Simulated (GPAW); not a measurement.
# Calculated records

```
How BaF2 (Frankdicksonite) absorbs and reflects light
1.0
     0.00000    3.10005    3.10005
     3.10005    0.00000    3.10005
     3.10005    3.10005    0.00000
Ba F
1 2
Direct
  0.00000 0.00000 0.00000
  0.75000 0.75000 0.75000
  0.25000 0.25000 0.25000
# method: DFT, PBE, plane-wave PAW (GPAW data sets), scalar-relativistic, RPA, optical limit
# program: GPAW 26.7.0
# settings: response mesh 8×8×8, line width 0.12 eV, local field cutoff 50 eV, cutoff 550 eV, RPA kernel
# cost: 1 run, 11 s in all on 1 thread of Arm Neoverse V1, shared host (the runs of this entry)
# notes: In this version of GPAW the matrix elements of the optical limit are incomplete, which can lower ε − 1 by up to a tenth where first-row anions or d states rule, and shift it by more in d metals. Excitons and phonon-assisted transitions are missing; PBE gaps are as a rule too small, which pulls the onset down and ε∞ up. Distinct maxima of Im ε, read by a parabola through the highest points, lie at 9.80 eV (4.0), 10.56 eV (3.2) and 11.91 eV (2.5). Spin-orbit coupling is left out although heavy atoms are present.
# electronic dielectric constant ε∞, mean over x, y and z (by symmetry where fewer were run) (RPA): 2.25
# main peak of Im epsilon, first axis: 9.80 eV
```

[Machine, clock and banner lines and Python warnings are left out of the logs.]

[Logs are printed without paths, hosts, clocks, repeated set-up lines and the standing remarks that a program may print on its own settings, such as how far it seeks lower states.]

[Hosts, paths, dates, database ids (printed as entryN), source tags and the programs' standing remarks are cut or masked in the printed files.]
